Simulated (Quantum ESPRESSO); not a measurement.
# CaS (Oldhamite): potentials for phonons, part 3 of 3

Wanted: the same phonon run on CaS (Oldhamite) at several levels.

Quantum ESPRESSO 7.5; DFT LDA, scalar-relativistic, plane waves, PseudoDojo norm-conserving pseudopotentials.

So far. Step 6 (Zone-centre analysis): The rule moves no optical mode by more than 0.1 cm⁻¹. Step 7 (The LO-TO splitting (1 0 0)): The field moves one mode, from 243 to 354 cm⁻¹; the others stay. The relaxed cell has a = 5.563 Å (conventional setting).

The database entry behind the starting cell differs from later determinations by our own check (0.1 to 0.3 % short, probably kX units), so it need not match the best structure at ambient conditions.

## (10) Zone-centre response, LDA, GBRV ultrasoft

Level of this step: DFT LDA, scalar-relativistic, plane waves, GBRV ultrasoft pseudopotentials (Quantum ESPRESSO).

It starts from a fresh copy of the ground state of step 9.

Contents of ph.in:

```
phonons
&INPUTPH
  prefix = 'x'
  outdir = './tmp'
  fildyn = 'g.dyn'
  tr2_ph = 1.0d-18
  epsil  = .true.
/
0.000000000000 0.000000000000 0.000000000000
```

Launch:

```bash
$ OMP_NUM_THREADS=1 mpirun -n 4 ph.x -nk 4 -in ph.in > ph.out
```

Output:

```text
[banners, grids, parts of the stress and lines that vanish by symmetry left out]
[banner, memory and clock lines left out]
Program PHONON v.7.5

[...]
Exchange-correlation= PZ
                           (   1   1   0   0   0   0   0)
[...]
kinetic-energy cut-off    =      40.0000  Ry
     charge density cut-off    =     240.0000  Ry
     convergence threshold     =      1.0E-18
[...]
Exchange-correlation= PZ
                           (   1   1   0   0   0   0   0)
[...]
q = (   0.0000000   0.0000000   0.0000000 )
     49 Sym.Ops. (with q -> -q+G )
     G cutoff =  335.9565  (  18149 G-vectors)     FFT grid: ( 40, 40, 40)
     G cutoff =  223.9710  (   9841 G-vectors)  smooth grid: ( 30, 30, 30)
     number of k points=    29
[...]
Mode symmetry, O_h (m-3m)  point group:
[...]
Dielectric constant
[...]
End of electric fields calculation
          Dielectric constant in cartesian axis
[...]
Ey  (       -0.00000        2.35517       -0.00000 )
      Ez  (       -0.00000       -0.00000        2.35517 )
           atom    2  S     Mean Z*:       -2.35889
      Ex  (       -2.35889       -0.00000       -0.00000 )
      Ey  (       -0.00000       -2.35889       -0.00000 )
      Ez  (       -0.00000       -0.00000       -2.35889 )
          Effective charges Sum: Mean:       -0.00372
[...]
Effective charges (d Force / dE) in cartesian axis with asr applied:
           atom    1  Ca    Mean Z*:        2.35703
[...]
atom    2  S     Mean Z*:       -2.35703
[...]
q = (    0.000000000   0.000000000   0.000000000 )
[...]
freq (    1) =      -0.293696 [THz] =      -9.796657 [cm-1]
     freq (    2) =      -0.293696 [THz] =      -9.796657 [cm-1]
     freq (    3) =      -0.293696 [THz] =      -9.796657 [cm-1]
     freq (    4) =       7.275679 [THz] =     242.690522 [cm-1]
     freq (    5) =       7.275679 [THz] =     242.690522 [cm-1]
     freq (    6) =       7.275679 [THz] =     242.690522 [cm-1]
[...]
Mode symmetry, O_h (m-3m)  point group:
     freq (   1-   3) =         -9.8  [cm-1]   --> T_1u G_15  G_4- I
     freq (   4-   6) =        242.7  [cm-1]   --> T_1u G_15  G_4- I
```

Run time: 45 s. Hardware: 4 MPI ranks of Arm Neoverse V2, shared host.

This step gave:

| Item | Value |
| --- | --- |
| miss of the charge sum rule | 0.003720 e |
| largest acoustic frequency at the zone centre before the sum rule | -9.8 cm⁻¹ |
| highest optical zone-centre mode (no LO-TO term) | 242.7 cm⁻¹ |
| lowest optical zone-centre mode | 242.7 cm⁻¹ |
| mean high-frequency dielectric constant | 5.422 |
| largest Born charge in size (third of the trace) | 2.359 e |

Born charge (rows field, columns displacement), before the sum rule (e), principal values of the symmetric part by kind of site:

| atom | atoms with these values | low | middle | high | mean |
| --- | --- | --- | --- | --- | --- |
| Ca1 | 1 | 2.36 | 2.36 | 2.36 | 2.36 |
| S2 | 1 | -2.36 | -2.36 | -2.36 | -2.36 |

In full for Ca1:

```
2.36 0.00 0.00
0.00 2.36 0.00
0.00 0.00 2.36
```

The acoustic modes at Γ come out as far as 9.8 cm⁻¹ from zero, where they should vanish, a small numerical error; the Born charges miss their sum rule by 0.0037 e, which is good.

## (11) Zone-centre analysis, LDA, GBRV ultrasoft

Contents of dynmat.in:

```
&INPUT
  fildyn = 'g.dyn'
  asr    = 'simple'
  fileig = 'dynmat.eig'
  lperm  = .true.
/
```

Launch:

```bash
$ dynmat.x -in dynmat.in > dynmat.out
```

Output:

```text
[banners, grids, parts of the stress and lines that vanish by symmetry left out]
[banner, memory and clock lines left out]
Program DYNMAT v.7.5

     Reading Dynamical Matrix from file g.dyn
     ...Force constants read
     ...epsilon and Z* read
     A direction for q was not specified:TO-LO splitting will be absent

     Polarizability (A^3 units)
     multiply by 0.404215 for Clausius-Mossotti correction
        15.146907   -0.000000   -0.000000
        -0.000000   15.146907   -0.000000
[...]
IR activities are in (D/A)^2/amu units

# mode   [cm-1]    [THz]      IR
    1     -0.00   -0.0000    0.0000
    2     -0.00   -0.0000    0.0000
    3     -0.00   -0.0000    0.0000
    4    242.87    7.2811    7.1961
    5    242.87    7.2811    7.1961
    6    242.87    7.2811    7.1961

Electronic dielectric permittivity tensor (relative, adimensional)
[...]
... with zone-center polar mode contributions
[...]
0.000000   11.466248    0.000000
         0.000000    0.000000   11.466248
```

Run time: 0.47 s. Hardware: 1 thread.

Numbers from this step:

* highest optical zone-centre mode (no LO-TO term): 242.9 cm⁻¹
* lowest optical zone-centre mode: 242.9 cm⁻¹
* mean static dielectric constant: 11.47

Unit eigenvectors of the mass-weighted matrix after the sum rule; no LO-TO term. The modes at Γ (shares of kinetic energy by element, %):

| mode | frequency (cm⁻¹) | symmetry | Ca % | S % |
| --- | --- | --- | --- | --- |
| 1 | 0.0 | acoustic | 56 | 44 |
| 2 | 0.0 | acoustic | 56 | 44 |
| 3 | 0.0 | acoustic | 56 | 44 |
| 4 | 242.9 | T1u | 44 | 56 |
| 5 | 242.9 | T1u | 44 | 56 |
| 6 | 242.9 | T1u | 44 | 56 |

With LDA and GBRV ultrasoft the highest optical mode lies at 243 cm⁻¹, -0.1 % from the first level, in a cell 0.2 % larger.

## (12) The LO-TO splitting (0 0 1)

Contents of dynmat.in:

```
&INPUT
  fildyn = 'g.dyn'
  asr    = 'simple'
  fileig = 'dynmat.eig'
  q(1)   = 0.0
  q(2)   = 0.0
  q(3)   = 1.0
/
```

Launch:

```bash
$ dynmat.x -in dynmat.in > dynmat.out
```

Output:

```text
[banner, memory and clock lines left out]
Program DYNMAT v.7.5

     Reading Dynamical Matrix from file g.dyn
     ...Force constants read
     ...epsilon and Z* read

     Polarizability (A^3 units)
     multiply by 0.404215 for Clausius-Mossotti correction
        15.146907   -0.000000   -0.000000
        -0.000000   15.146907   -0.000000
        -0.000000   -0.000000   15.146907

     IR activities are in (D/A)^2/amu units

# mode   [cm-1]    [THz]      IR
    1     -0.00   -0.0000    0.0000
    2      0.00    0.0000    0.0000
    3      0.00    0.0000    0.0000
    4    242.87    7.2811    7.1961
    5    242.87    7.2811    7.1961
    6    353.20   10.5886    7.1961
```

Run time: 0.47 s. Hardware: 1 thread.

Numbers from this step:

| Property | Result |
| --- | --- |
| highest mode moved by the LO-TO term | 353.2 cm⁻¹ |

Zone-centre frequencies as printed; negative means imaginary. Modes:

| mode | frequency (cm⁻¹) |
| --- | --- |
| 1 | 0 |
| 2 | 0 |
| 3 | 0 |
| 4 | 242.9 |
| 5 | 242.9 |
| 6 | 353.2 |

The field moves one mode, from 243 to 353 cm⁻¹; the others stay.

## (13) The ladder

Simple sum rule. Levels:

| functional | potentials | ecutwfc (Ry) | k mesh | volume (Å³/atom) | pressure (GPa) | gap (eV) | optical mode 1 (cm⁻¹) | optical mode 2 (cm⁻¹) | optical mode 3 (cm⁻¹) | mean ε∞ | CPU time (s) |
| --- | --- | --- | --- | --- | --- | --- | --- | --- | --- | --- | --- |
| LDA | PseudoDojo norm-conserving | 60 | 8x8x8 | 21.49 | -0.07 | 1.97 | 243.1 | 243.1 | 243.1 | 5.428 | 310.3 |
| LDA | GBRV ultrasoft | 40 | 8x8x8 | 21.52 | 0 | 1.973 | 242.9 | 242.9 | 242.9 | 5.422 | 191.9 |

## (14) What came out

| Property | Result |
| --- | --- |
| space group after relaxation | Fm-3m |
| volume per atom | 21.5 Å³ |
| gap on the k-mesh | 1.97 eV |
| highest optical zone-centre mode (no LO-TO term) | 243.1 cm⁻¹ |
| highest mode moved by the LO-TO term | 353.5 cm⁻¹ |
| mean high-frequency dielectric constant | 5.43 |
| largest Born charge in size (third of the trace) | 2.36 e |
| mean static dielectric constant | 11.5 |
| imaginary optical modes at the zone centre, first level (no q mesh in this session) | none |
| highest listed optical mode, LDA with PseudoDojo NC | 243.1 cm⁻¹ |
| highest listed optical mode, LDA with GBRV ultrasoft | 242.9 cm⁻¹ |

Counted from their means, the levels span 0.2 % in volume and 0.1 % in the highest listed mode, with one functional throughout. Left out of this account: PBE with PseudoDojo NC, since it is gradient-corrected and no frozen-mode check or second program bears its response out. What is said of the levels holds for those shown. At the LDA level the optical modes of CaS (Oldhamite) at the zone centre (no LO-TO term) lie at 243 cm⁻¹. Along the directions run, the highest mode that the macroscopic field moves lies at 354 cm⁻¹. Lattice motion raises the mean dielectric constant from 5.428 to 11.48. The Born charge of S is -2.361 e against a formal charge of -2, somewhat above it. The Lyddane-Sachs-Teller relation holds: (ωLO/ωTO)² is 2.11 and ε₀/ε∞ is 2.11. These are harmonic frequencies at zero temperature: anharmonic shifts and linewidths and thermal expansion are left out. The relaxation ran at 60 Ry, under the 72 Ry recommended for these files; the stress of so short a basis can leave the cell about one per cent too small. The LDA runs differ in the fit of the correlation energy, Perdew-Zunger in some and Perdew-Wang in others.

[Host names and launcher messages were left out of these logs when they were recorded.]

[Logs are printed without paths, hosts, clocks, repeated set-up lines and the standing remarks that a program may print on its own settings, such as how far it seeks lower states.]

[Hosts, paths, dates, database ids (printed as entryN), source tags and the programs' standing remarks are cut or masked in the printed files.]
